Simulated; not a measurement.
**EuCuSeO: which magnetic order is lowest**

Does EuCuSeO prefer parallel or opposed moments?

Program: an electronic-structure code. Level of theory: LDA with U = 4.8 eV on Cu d and U = 4.8 eV on Eu f; plane-wave spin-polarised DFT, collinear, default PAW files, self-consistent single point. Results are calculated unless marked as measured.

**1. The starting structure**

Symmetry: P4/nmm, No. 129, tetragonal system. Conventional cell: a = 4.022 Å, b = 4.022 Å, c = 8.993 Å, α = 90.00°, β = 90.00°, γ = 90.00°. Nearest to Eu lie 4 O at 2.30 Å. Nearest to Cu lie 4 Se at 2.49 Å. Se has 4 Cu at 2.49 Å nearest. O has 4 Eu at 2.30 Å nearest. Farther neighbours and most contacts between anions are not listed.

**2. Run 1 (ferro ++++)**

The first start has every moment pointing the same way.

input.yaml

```yaml
crystal:
  lattice:
    - [4.022163, 0.0, 0.0]
    - [0.0, 4.022163, 0.0]
    - [0.0, 0.0, 8.99274]
  atoms:
    - { symbol: Eu, position: [0.5, 0.0, 0.624988], spin: 7.0 }
    - { symbol: Eu, position: [0.0, 0.5, 0.375012], spin: 7.0 }
    - { symbol: Cu, position: [0.0, 0.0, 0.0], spin: 1.0 }
    - { symbol: Cu, position: [0.5, 0.5, 0.0], spin: 1.0 }
    - { symbol: Se, position: [0.5, 0.0, 0.164019] }
    - { symbol: Se, position: [0.0, 0.5, 0.835981] }
    - { symbol: O, position: [0.0, 0.0, 0.5] }
    - { symbol: O, position: [0.5, 0.5, 0.5] }
magnetization:
  spin_polarized: true
kpoints:
  mp_grid: { grid: [8, 8, 4] }
hamiltonian:
  xc: lda
  hubbard:
    sites:
      - { species: Cu, l: d, u_eff: 4.8 }
      - { species: Eu, l: f, u_eff: 4.8 }
    projectors: ortho-atomic
scf:
  occupations: { method: fermi_dirac, width: 0.02 }
checkpoint:
  write: ground.run
  compress: false
  write_wavefunctions: false
  write_every: 100000
```

On the command line:

```console
dft run input.yaml --threads 4 --pin off --max-ram 8192MiB --backend cpu --events-out ev --progress --plain --runs-dir out
```

Numbers of over 12 decimals in the logs are rounded to 6 here.

Log:

```text
Engine: dft, aarch64-unknown-linux-gnu
Pseudopotentials: kind: paw
Pseudopotential: Eu, paw, valence charge 17, recommended cutoff 420 eV (normal), Eu.paw
Pseudopotential: Cu, paw, valence charge 19, recommended cutoff 420 eV (normal), Cu.paw
Pseudopotential: Se, paw, valence charge 16, recommended cutoff 420 eV (normal), Se.paw
Pseudopotential: O, paw, valence charge 6, recommended cutoff 420 eV (normal), O.paw
Functional definition: SPW92
  exchange = slater_x
  correlation = pw_c
Crystal: 8 atoms, lattice volume = 145.483 Å³
Basis set: ecut = 420 eV, 2855 PW (Γ)
Bands: 80, of which v1, the nominal top of the filled ones, is band 58 counted from 1 (57 counted from 0)
Symmetry: 16 space group operations
Space group: P4/nmm (ITA 129), of the structure as read, at distance tolerance 5.3e-5 Å
Magnetic group: BNS 129.411 (UNI 1071), of the structure as read, at distance tolerance 5.3e-5 Å
k-points: 45 of 256
Non-local potential: Eu, projectors of the file, l = 0: 3, l = 1: 2, l = 2: 2, l = 3: 3
Non-local potential: Cu, projectors of the file, l = 0: 3, l = 1: 2, l = 2: 3, l = 3: 1
Non-local potential: Se, projectors of the file, l = 0: 2, l = 1: 2, l = 2: 3, l = 3: 1
Non-local potential: O, projectors of the file, l = 0: 2, l = 1: 2, l = 2: 1
PAW form: soft (Blöchl's): semilocal exchange-correlation on the pseudo side does not see the compensation charge
PAW frozen core: Eu, regenerated for the run's functional, and the local potential with it (the file was generated under x = pbe(κ = 0.804, μ = 0.219515), c = pbe(β = 0.066725))
PAW frozen core: Cu, regenerated for the run's functional, and the local potential with it (the file was generated under x = pbe(κ = 0.804, μ = 0.219515), c = pbe(β = 0.066725))
PAW frozen core: Se, regenerated for the run's functional, and the local potential with it (the file was generated under x = pbe(κ = 0.804, μ = 0.219515), c = pbe(β = 0.066725))
PAW frozen core: O, regenerated for the run's functional, and the local potential with it (the file was generated under x = pbe(κ = 0.804, μ = 0.219515), c = pbe(β = 0.066725))
PAW one-centre angular grid: Eu, 590 points (default); XC on 64 Gauss nodes
PAW one-centre angular grid: Cu, 590 points (default); XC on 64 Gauss nodes
PAW one-centre angular grid: Se, 590 points (default); XC on 64 Gauss nodes
PAW one-centre angular grid: O, 110 points (default); XC on 64 Gauss nodes
Initial density: superposition of atomic densities (chi_scale 0.1, normalization cell, long waves kept whole (reshape's long-wave potential 4.06 eV rms))
Starting moments: Σ|m| = 16 μB on 4 of 8 sites
Initial wavefunctions: pseudopotential atomic-orbital guess
Functional: x = slater, c = lda
SCF iter   1: F=—  HF=-42146.827083 eV  |F-HF|=—  |Δ(HF+E_count)|=         —  Δρ=2.28e-1 (↑1.14e-1 ↓2.28e-1)  dr2=4.41e2  dr2_m=2.47e1  M=11.840 μB ∫|m|=11.847 μB  β_m=0.30  ethr=3.10e-3  ⟨swp⟩=7.9  Hψ=30223  notcnv=0  defer=20
preconditioner: auto → Kerker (q_TF=auto, 2.627 Å⁻¹)  [metal: Δε(μ)=0.001 eV  Ē_g=13.861 eV  σ=0.020 eV  W_gap=0.01  n_scr=54 (ndim 8)  ℏωp=26.8 eV  f_vac=0.000  D(μ)=14.51/eV (n_scr^D=192)]
spin=Collinear: Kerker preconditioning applied to the charge; magnetization (m = ρ↑ − ρ↓) channel mixes plain (no charge-response kernel on spin).
SCF iter   2: F=—  HF=-42136.315463 eV  |F-HF|=—  |Δ(HF+E_count)|=    1.05e1  Δρ=2.34e-1 (↑2.34e-1 ↓1.41e-1)  dr2=5.86e1  dr2_m=4.52e1  M=13.874 μB ∫|m|=14.267 μB  β_m=0.30  ethr=3.10e-3  ⟨swp⟩=4.5  Hψ=17493  notcnv=0  defer=820
SCF iter   3: F=—  HF=-42133.901413 eV  |F-HF|=—  |Δ(HF+E_count)|=    2.41e0  Δρ=1.10e-1 (↑5.64e-2 ↓1.10e-1)  dr2=7.30e1  dr2_m=5.55e0  M=11.382 μB ∫|m|=12.147 μB  β_m=0.30  ethr=3.10e-3  ⟨swp⟩=4.4  Hψ=14792  notcnv=0  defer=990
SCF iter   4: F=—  HF=-42130.586857 eV  |F-HF|=—  |Δ(HF+E_count)|=    3.31e0  Δρ=9.55e-2 (↑9.55e-2 ↓8.01e-2)  dr2=2.83e1  dr2_m=9.77e0  M=12.005 μB ∫|m|=13.901 μB  β_m=0.30  ethr=3.10e-3  ⟨swp⟩=4.2  Hψ=13442  notcnv=0  defer=857
SCF iter   5: F=—  HF=-42127.181859 eV  |F-HF|=—  |Δ(HF+E_count)|=    3.40e0  Δρ=6.53e-2 (↑6.53e-2 ↓5.75e-2)  dr2=1.31e1  dr2_m=4.23e0  M=12.000 μB ∫|m|=13.894 μB  β_m=0.30  ethr=3.10e-3  ⟨swp⟩=5.2  Hψ=15550  notcnv=0  defer=885
SCF iter   6: F=—  HF=-42125.742851 eV  |F-HF|=—  |Δ(HF+E_count)|=    1.44e0  Δρ=5.48e-2 (↑5.48e-2 ↓4.16e-2)  dr2=2.14e0  dr2_m=2.79e0  M=12.474 μB ∫|m|=13.870 μB  β_m=0.30  ethr=3.10e-3  ⟨swp⟩=4.6  Hψ=12669  notcnv=0  defer=884
SCF iter   7: F=—  HF=-42125.999230 eV  |F-HF|=—  |Δ(HF+E_count)|=   2.56e-1  Δρ=8.36e-2 (↑8.36e-2 ↓3.40e-2)  dr2=1.31e1  dr2_m=4.19e0  M=13.927 μB ∫|m|=14.414 μB  β_m=0.30  ethr=1.84e-3  ⟨swp⟩=6.2  Hψ=15806  notcnv=0  defer=882
SCF iter   8: F=—  HF=-42125.830145 eV  |F-HF|=—  |Δ(HF+E_count)|=   1.69e-1  Δρ=2.84e-2 (↑1.99e-2 ↓2.84e-2)  dr2=6.21e0  dr2_m=1.89e-1  M=12.000 μB ∫|m|=13.453 μB  β_m=0.30  ethr=1.84e-3  ⟨swp⟩=5.7  Hψ=14682  notcnv=0  defer=905
SCF iter   9: F=—  HF=-42125.679135 eV  |F-HF|=—  |Δ(HF+E_count)|=   1.51e-1  Δρ=2.08e-2 (↑1.50e-2 ↓2.08e-2)  dr2=3.75e0  dr2_m=9.48e-2  M=12.079 μB ∫|m|=13.302 μB  β_m=0.30  ethr=1.84e-3  ⟨swp⟩=3.7  Hψ=10012  notcnv=0  defer=865
Mixer restart at iter 9: flushing history
spin-set hold released at iteration 9 (site moments contracting): the magnetisation degrees of freedom join the quasi-Newton model from the next iteration; the mixer history was flushed
[...]
SCF 1 converged in 28 iterations: F = -42125.917386 eV  dr2 = 8.16e-9
  greatest PAW one-centre occupation: 1.000 electrons in one spin orbital (limit 2), on the Cu atom at site 3 (counted from 0), in its partial waves of l = 0
Symmetry: 8 space group operations
k-points: 45 of 256 (time reversal used)
Initial density: read from a saved state, or passed on in memory by an earlier SCF of this step, an earlier step, the calling program or the single point that the run made first
Starting moments: Σ|m| = 16 μB on 4 of 8 sites; this step starts from the density that it was given
Initial wavefunctions: those read from a saved state, or passed on in memory by an earlier step or the calling program
[...]
preconditioner: auto → Kerker (q_TF=auto, 2.627 Å⁻¹)  [metal: Δε(μ)=0.008 eV  Ē_g=12.194 eV  σ=0.020 eV  W_gap=0.10  n_scr=54 (ndim 8)  ℏωp=26.8 eV  f_vac=0.018  D(μ)=7.96/eV (n_scr^D=68)]
spin=Collinear: Kerker preconditioning applied to the charge; magnetization (m = ρ↑ − ρ↓) channel mixes plain (no charge-response kernel on spin).
[...]
SCF iter   3: F=—  HF=-42125.917386 eV  |F-HF|=—  |Δ(HF+E_count)|=   2.64e-5  Δρ=1.37e-4 (↑1.37e-4 ↓2.25e-6)  dr2=3.56e-5  dr2_m=6.28e-6  M=12.349 μB ∫|m|=13.104 μB  ethr=6.91e-7  ⟨swp⟩=1.0  Hψ=14767  notcnv=0
SCF iter   4: F=—  HF=-42125.917386 eV  |F-HF|=—  |Δ(HF+E_count)|=   5.05e-7  Δρ=2.24e-5 (↑2.24e-5 ↓1.34e-6)  dr2=1.07e-6  dr2_m=1.65e-7  M=12.349 μB ∫|m|=13.104 μB  ethr=5.89e-8  ⟨swp⟩=1.0  Hψ=14760  notcnv=0
SCF iter   5: F=—  HF=-42125.917386 eV  |F-HF|=—  |Δ(HF+E_count)|=   1.96e-8  Δρ=8.67e-6 (↑8.67e-6 ↓3.05e-7)  dr2=1.56e-7  dr2_m=2.51e-8  M=12.348 μB ∫|m|=13.104 μB  ethr=1.67e-9  ⟨swp⟩=1.0  Hψ=14760  notcnv=0
SCF iter   6: F=-42125.917386 eV  HF=-42125.917386 eV  |F-HF|=3.36e-9  |Δ(HF+E_count)|=   2.60e-9  Δρ=1.41e-6 (↑1.41e-6 ↓9.40e-8)  dr2=4.07e-9  dr2_m=6.67e-10  M=12.348 μB ∫|m|=13.104 μB  ethr=8.62e-11  ⟨swp⟩=1.0  Hψ=14760  notcnv=0
an SCF along what the orbitals of the run's state read of its open shells (or to have them read: on a GPU, or by another smearing), with 8 of the crystal's symmetry operations given up, reached no lower state that the run goes on to. This is no proof of a minimum
iter 1 solved again at ethr=7.08e-12 eV; its pass at ethr=8.62e-7 eV (dr2=8.21e-9 eV) is discarded
SCF iter   1: F=—  HF=-42125.917386 eV  |F-HF|=—  |Δ(HF+E_count)|=         —  Δρ=1.39e-6 (↑1.32e-6 ↓1.39e-6)  dr2=8.21e-9  dr2_m=1.36e-10  M=12.348 μB ∫|m|=13.104 μB  ethr=7.08e-12  ⟨swp⟩=1.0  Hψ=29366  notcnv=0
spin=Collinear: Kerker preconditioning applied to the charge; magnetization (m = ρ↑ − ρ↓) channel mixes plain (no charge-response kernel on spin).
SCF iter   2: F=—  HF=-42125.917284 eV  |F-HF|=—  |Δ(HF+E_count)|=   1.02e-4  Δρ=6.87e-5 (↑6.87e-5 ↓5.05e-5)  dr2=3.89e-5  dr2_m=3.32e-7  M=12.348 μB ∫|m|=13.102 μB  ethr=8.62e-7  ⟨swp⟩=1.5  Hψ=19997  notcnv=0
SCF iter   3: F=—  HF=-42125.917386 eV  |F-HF|=—  |Δ(HF+E_count)|=   1.02e-4  Δρ=5.50e-5 (↑5.50e-5 ↓6.33e-6)  dr2=7.97e-6  dr2_m=9.82e-7  M=12.349 μB ∫|m|=13.104 μB  ethr=4.11e-8  ⟨swp⟩=1.0  Hψ=14797  notcnv=0
SCF iter   4: F=—  HF=-42125.917386 eV  |F-HF|=—  |Δ(HF+E_count)|=   3.07e-7  Δρ=9.21e-6 (↑9.21e-6 ↓1.67e-6)  dr2=1.78e-7  dr2_m=2.68e-8  M=12.349 μB ∫|m|=13.104 μB  ethr=1.13e-8  ⟨swp⟩=1.0  Hψ=14760  notcnv=0
SCF iter   5: F=-42125.917386 eV  HF=-42125.917386 eV  |F-HF|=2.09e-8  |Δ(HF+E_count)|=   7.48e-9  Δρ=3.36e-6 (↑3.36e-6 ↓5.25e-7)  dr2=2.55e-8  dr2_m=3.63e-9  M=12.349 μB ∫|m|=13.104 μB  ethr=8.62e-11  ⟨swp⟩=1.2  Hψ=14781  notcnv=0
an SCF along what the orbitals of the run's state read of its open shells (or to have them read: on a GPU, or by another smearing), with 8 of the crystal's symmetry operations given up, reached no lower state that the run goes on to. This is no proof of a minimum
SCF converged after 28 iterations
an eigenvalue changed by more than its tolerance at an iteration that met the thresholds in force, so the SCF went on 1 time: the last check found none over its tolerance
Magnetization: 12.3485 μB (64.1742 up, 51.8258 down)
Absolute magnetization: 13.0979 μB (∫|ρ↑−ρ↓|, with the PAW one-centre terms)
Spin contamination: 0.2485 ħ² per cell (⟨S²⟩ above its minimum at these occupations)
Per-site moments (μB) at R_I (Å): [(6.110431, 0.950344), (6.110431, 0.950344), (-0.025961, 1.028773), (-0.025961, 1.028773), (-0.046455, 1.028773), (-0.046455, 1.028773), (-0.090460, 0.950344), (-0.090460, 0.950344)]
Free energy (F): -42125.917386 eV
Harris-Foulkes:  -42125.917386 eV  (|F-HF|=8.50e-9)
Internal energy: -42125.906933 eV  (E = F + TS)
E sigma→0 (E₀):  -42125.912159 eV
Entropy (-TS):   -0.010453 eV (-1.307 meV/atom)
Fermi energy:    10.595833 eV
--- Per-component energies (eV) ---
  E_band       = -1636.822100
  E_kinetic    = 1915.945200
  E_local      = -20584.908893  (includes V_loc(G=0)·N_el)
  E_nonlocal   = 637.496268
  E_hartree    = 9252.378222
  E_xc         = -893.058409
  E_vxc        = -1033.864940  (∫ρ·V_xc dr)
  E_hubbard    = 2.011944  (on-site DFT+U / exact-exchange correction)
  E_vhub       = -73.986806  (the Hubbard potential's part of the band-sum identity)
  E_paw        = -19503.331944  (= ΣΔE_a)
  E_vpaw       = -1002.275342  (= ΣTr[D̂ρ^β])
  E_aug_tail   = 0.004027  (compensation charges beyond the density's cutoff)
  E_ewald      = -12960.241013
  E_core_change = 7.797665  (= ΣΔE_core)
  E_smearing   = -0.010453  (= −TS)
  E_closure    = -0.000000  (closes the sum)
  Σ components = -42125.917386   (vs F -42125.917386, Δ=0.00e0)
Occupation matrices written to <dir>
```

Run time: 6 min. Hardware: 4 threads of Arm Neoverse V1, shared host; peak memory 3.5 GiB.

Site moment by atom:

```
atom  site moment (μB)
 Eu1              6.11
 Eu2              6.11
 Cu3             -0.03
 Cu4             -0.03
 Se5             -0.05
 Se6             -0.05
  O7             -0.09
  O8             -0.09
```

The run ends ferromagnetic, with moments up to 6.11 μB; some typed moments fell under 0.15 μB.

**3. Run 2 (antiferro +−+−)**

Now an order with opposed moments, at the same cutoff and smearing.

The shells start from the occupation matrices of the lowest run so far, in the hope that the orders share one orbital state.

input.yaml

```yaml
crystal:
  lattice:
    - [4.022163, 0.0, 0.0]
    - [0.0, 4.022163, 0.0]
    - [0.0, 0.0, 8.99274]
  atoms:
    - { symbol: Eu, position: [0.5, 0.0, 0.624988], spin: 7.0 }
    - { symbol: Eu, position: [0.0, 0.5, 0.375012], spin: -7.0 }
    - { symbol: Cu, position: [0.0, 0.0, 0.0], spin: 1.0 }
    - { symbol: Cu, position: [0.5, 0.5, 0.0], spin: -1.0 }
    - { symbol: Se, position: [0.5, 0.0, 0.164019] }
    - { symbol: Se, position: [0.0, 0.5, 0.835981] }
    - { symbol: O, position: [0.0, 0.0, 0.5] }
    - { symbol: O, position: [0.5, 0.5, 0.5] }
magnetization:
  spin_polarized: true
kpoints:
  mp_grid: { grid: [8, 8, 4] }
hamiltonian:
  xc: lda
  hubbard:
    occupation_matrices:
      a0_more:
        matrix:
          - [0.9979, 0.0, 0.0, 0.0, 0.0, 0.0, 0.0]
          - [0.0, 0.998, 0.0, 0.0, 0.0, 0.0, 0.0]
          - [0.0, 0.0, 0.998, 0.0, 0.0, 0.0, 0.0]
          - [0.0, 0.0, 0.0, 0.3442, 0.0, 0.0, 0.0]
          - [0.0, 0.0, 0.0, 0.0, 0.998, 0.0, 0.0]
          - [0.0, 0.0, 0.0, 0.0, 0.0, 0.998, 0.0]
          - [0.0, 0.0, 0.0, 0.0, 0.0, 0.0, 0.998]
      a0_less:
        matrix:
          - [0.0056, 0.0, 0.0, 0.0, 0.0, 0.0, 0.0]
          - [0.0, 0.0046, 0.0, 0.0, 0.0, -0.0013, 0.0]
          - [0.0, 0.0, 0.0046, 0.0, 0.0, 0.0, 0.0013]
          - [0.0, 0.0, 0.0, 0.0151, 0.0, 0.0, 0.0]
          - [0.0, 0.0, 0.0, 0.0, 0.0057, 0.0, 0.0]
          - [0.0, -0.0013, 0.0, 0.0, 0.0, 0.0082, 0.0]
          - [0.0, 0.0, 0.0013, 0.0, 0.0, 0.0, 0.0082]
      a1_more:
        matrix:
          - [0.9979, 0.0, 0.0, 0.0, 0.0, 0.0, 0.0]
          - [0.0, 0.998, 0.0, 0.0, 0.0, 0.0, 0.0]
          - [0.0, 0.0, 0.998, 0.0, 0.0, 0.0, 0.0]
          - [0.0, 0.0, 0.0, 0.3442, 0.0, 0.0, 0.0]
          - [0.0, 0.0, 0.0, 0.0, 0.998, 0.0, 0.0]
          - [0.0, 0.0, 0.0, 0.0, 0.0, 0.998, 0.0]
          - [0.0, 0.0, 0.0, 0.0, 0.0, 0.0, 0.998]
      a1_less:
        matrix:
          - [0.0056, 0.0, 0.0, 0.0, 0.0, 0.0, 0.0]
          - [0.0, 0.0046, 0.0, 0.0, 0.0, -0.0013, 0.0]
          - [0.0, 0.0, 0.0046, 0.0, 0.0, 0.0, 0.0013]
          - [0.0, 0.0, 0.0, 0.0151, 0.0, 0.0, 0.0]
          - [0.0, 0.0, 0.0, 0.0, 0.0057, 0.0, 0.0]
          - [0.0, -0.0013, 0.0, 0.0, 0.0, 0.0082, 0.0]
          - [0.0, 0.0, 0.0013, 0.0, 0.0, 0.0, 0.0082]
      a2_more:
        matrix:
          - [0.9945, 0.0, 0.0, 0.0, 0.0]
          - [0.0, 0.9819, 0.0, 0.0, 0.0]
          - [0.0, 0.0, 0.9819, 0.0, 0.0]
          - [0.0, 0.0, 0.0, 0.9899, 0.0]
          - [0.0, 0.0, 0.0, 0.0, 0.9933]
      a2_less:
        matrix:
          - [0.994, 0.0, 0.0, 0.0, 0.0]
          - [0.0, 0.9749, 0.0, 0.0, 0.0]
          - [0.0, 0.0, 0.9749, 0.0, 0.0]
          - [0.0, 0.0, 0.0, 0.9865, 0.0]
          - [0.0, 0.0, 0.0, 0.0, 0.9918]
      a3_more:
        matrix:
          - [0.9945, 0.0, 0.0, 0.0, 0.0]
          - [0.0, 0.9819, 0.0, 0.0, 0.0]
          - [0.0, 0.0, 0.9819, 0.0, 0.0]
          - [0.0, 0.0, 0.0, 0.9899, 0.0]
          - [0.0, 0.0, 0.0, 0.0, 0.9933]
      a3_less:
        matrix:
          - [0.994, 0.0, 0.0, 0.0, 0.0]
          - [0.0, 0.9749, 0.0, 0.0, 0.0]
          - [0.0, 0.0, 0.9749, 0.0, 0.0]
          - [0.0, 0.0, 0.0, 0.9865, 0.0]
          - [0.0, 0.0, 0.0, 0.0, 0.9918]
    sites:
      - { site: 0, l: f, u_eff: 4.8, starting_ns: [{ spin: up, occupation_matrix: a0_more }, { spin: down, occupation_matrix: a0_less }] }
      - { site: 1, l: f, u_eff: 4.8, starting_ns: [{ spin: up, occupation_matrix: a1_less }, { spin: down, occupation_matrix: a1_more }] }
      - { site: 2, l: d, u_eff: 4.8, starting_ns: [{ spin: up, occupation_matrix: a2_more }, { spin: down, occupation_matrix: a2_less }] }
      - { site: 3, l: d, u_eff: 4.8, starting_ns: [{ spin: up, occupation_matrix: a3_less }, { spin: down, occupation_matrix: a3_more }] }
    projectors: ortho-atomic
scf:
  occupations: { method: fermi_dirac, width: 0.02 }
  lower_state_search: "off"
checkpoint:
  write: ground.run
  compress: false
  write_wavefunctions: false
  write_every: 100000
```

Log:

```text
[...]
Crystal: 8 atoms, lattice volume = 145.483 Å³
Basis set: ecut = 420 eV, 2855 PW (Γ)
Bands: 80, of which v1, the nominal top of the filled ones, is band 58 counted from 1 (57 counted from 0)
Symmetry: 4 space group operations
[...]
k-points: 75 of 256 (time reversal used)
[...]
Starting moments: Σ|m| = 16 μB on 4 of 8 sites
Starting magnetic order: antiferromagnet; an inversion exchanges its spin sublattices: spin-degenerate at every k-point
[...]
SCF iter   1: F=—  HF=-42149.967329 eV  |F-HF|=—  |Δ(HF+E_count)|=         —  Δρ=1.77e-1 (↑1.77e-1 ↓1.77e-1)  dr2=4.41e2  dr2_m=2.23e1  M=-0.000 μB ∫|m|=11.280 μB  β_m=0.30  ethr=3.10e-3  ⟨swp⟩=6.0  Hψ=48533  notcnv=0  defer=444
[...]
SCF iter  33: F=-42125.903392 eV  HF=-42125.903392 eV  |F-HF|=1.47e-8  |Δ(HF+E_count)|=   4.66e-9  Δρ=2.62e-6 (↑9.38e-7 ↓2.62e-6)  dr2=1.62e-8  dr2_m=2.50e-9  M=-0.000 μB ∫|m|=12.821 μB  ethr=8.62e-11  ⟨swp⟩=2.8  Hψ=25379  notcnv=0
SCF 1 converged in 33 iterations: F = -42125.903392 eV  dr2 = 1.62e-8
[...]
SCF converged after 33 iterations
Magnetization: -0.0001 μB (58.0000 up, 58.0000 down)
Absolute magnetization: 12.8255 μB (∫|ρ↑−ρ↓|, with the PAW one-centre terms)
[...]
Per-site moments (μB) at R_I (Å): [(6.102543, 0.950344), (-6.102592, 0.950344), (-3.689852151366232e-7, 1.028773), (-5.002205020814389e-7, 1.028773), (0.012024, 1.028773), (-0.012025, 1.028773), (-3.1896991463961804e-7, 0.950344), (-3.1903891478730723e-7, 0.950344)]
Free energy (F): -42125.903392 eV
[...]
Internal energy: -42125.888709 eV  (E = F + TS)
E sigma→0 (E₀):  -42125.896050 eV
Entropy (-TS):   -0.014683 eV (-1.835 meV/atom)
Fermi energy:    10.600654 eV
[...]
--- Specified on-site occupations, and those of the state reported ---
  electrons in the specified blocks: 32.4954 specified, 32.4866 found
  site 0 (l=f) ↑: largest change of an orbital's occupation 0.0116; electrons 6.3321 specified, 6.3265 found; spectral distance 0.0119
  site 1 (l=f) ↓: largest change of an orbital's occupation 0.0115; electrons 6.3321 specified, 6.3266 found; spectral distance 0.0118
  site 3 (l=d) ↓: largest change of an orbital's occupation 0.0038; electrons 4.9415 specified, 4.9318 found; spectral distance 0.0053
  site 2 (l=d) ↑: largest change of an orbital's occupation 0.0038; electrons 4.9415 specified, 4.9318 found; spectral distance 0.0053
[...]
Occupation matrices written to <dir>
```

Elapsed: 2.6 min, on 4 threads; peak memory 1.7 GiB; 10 min of CPU time.

Site moment by atom:

```
atom  site moment (μB)
 Eu1              6.10
 Eu2             -6.10
 Cu3              0.00
 Cu4              0.00
 Se5              0.01
 Se6             -0.01
  O7              0.00
  O8              0.00
```

The run ends antiferromagnetic, with moments up to 6.10 μB; some typed moments fell under 0.15 μB, 1.75 meV an atom above the first run in free energy.

[end of part 1 of 2]

[Logs and program files are shortened in this print: banners, set-up blocks, solver, clock and traceback lines can be left out without a mark of their own.]

[Logs are printed without paths, hosts, clocks, repeated set-up lines and the standing remarks that a program may print on its own settings, such as how far it seeks lower states.]

[Hosts, paths, dates, database ids (printed as entryN), source tags and the programs' standing remarks are cut or masked in the printed files.]

[Where a cell is said to come from a database of computed structures, the database is the Materials Project.]
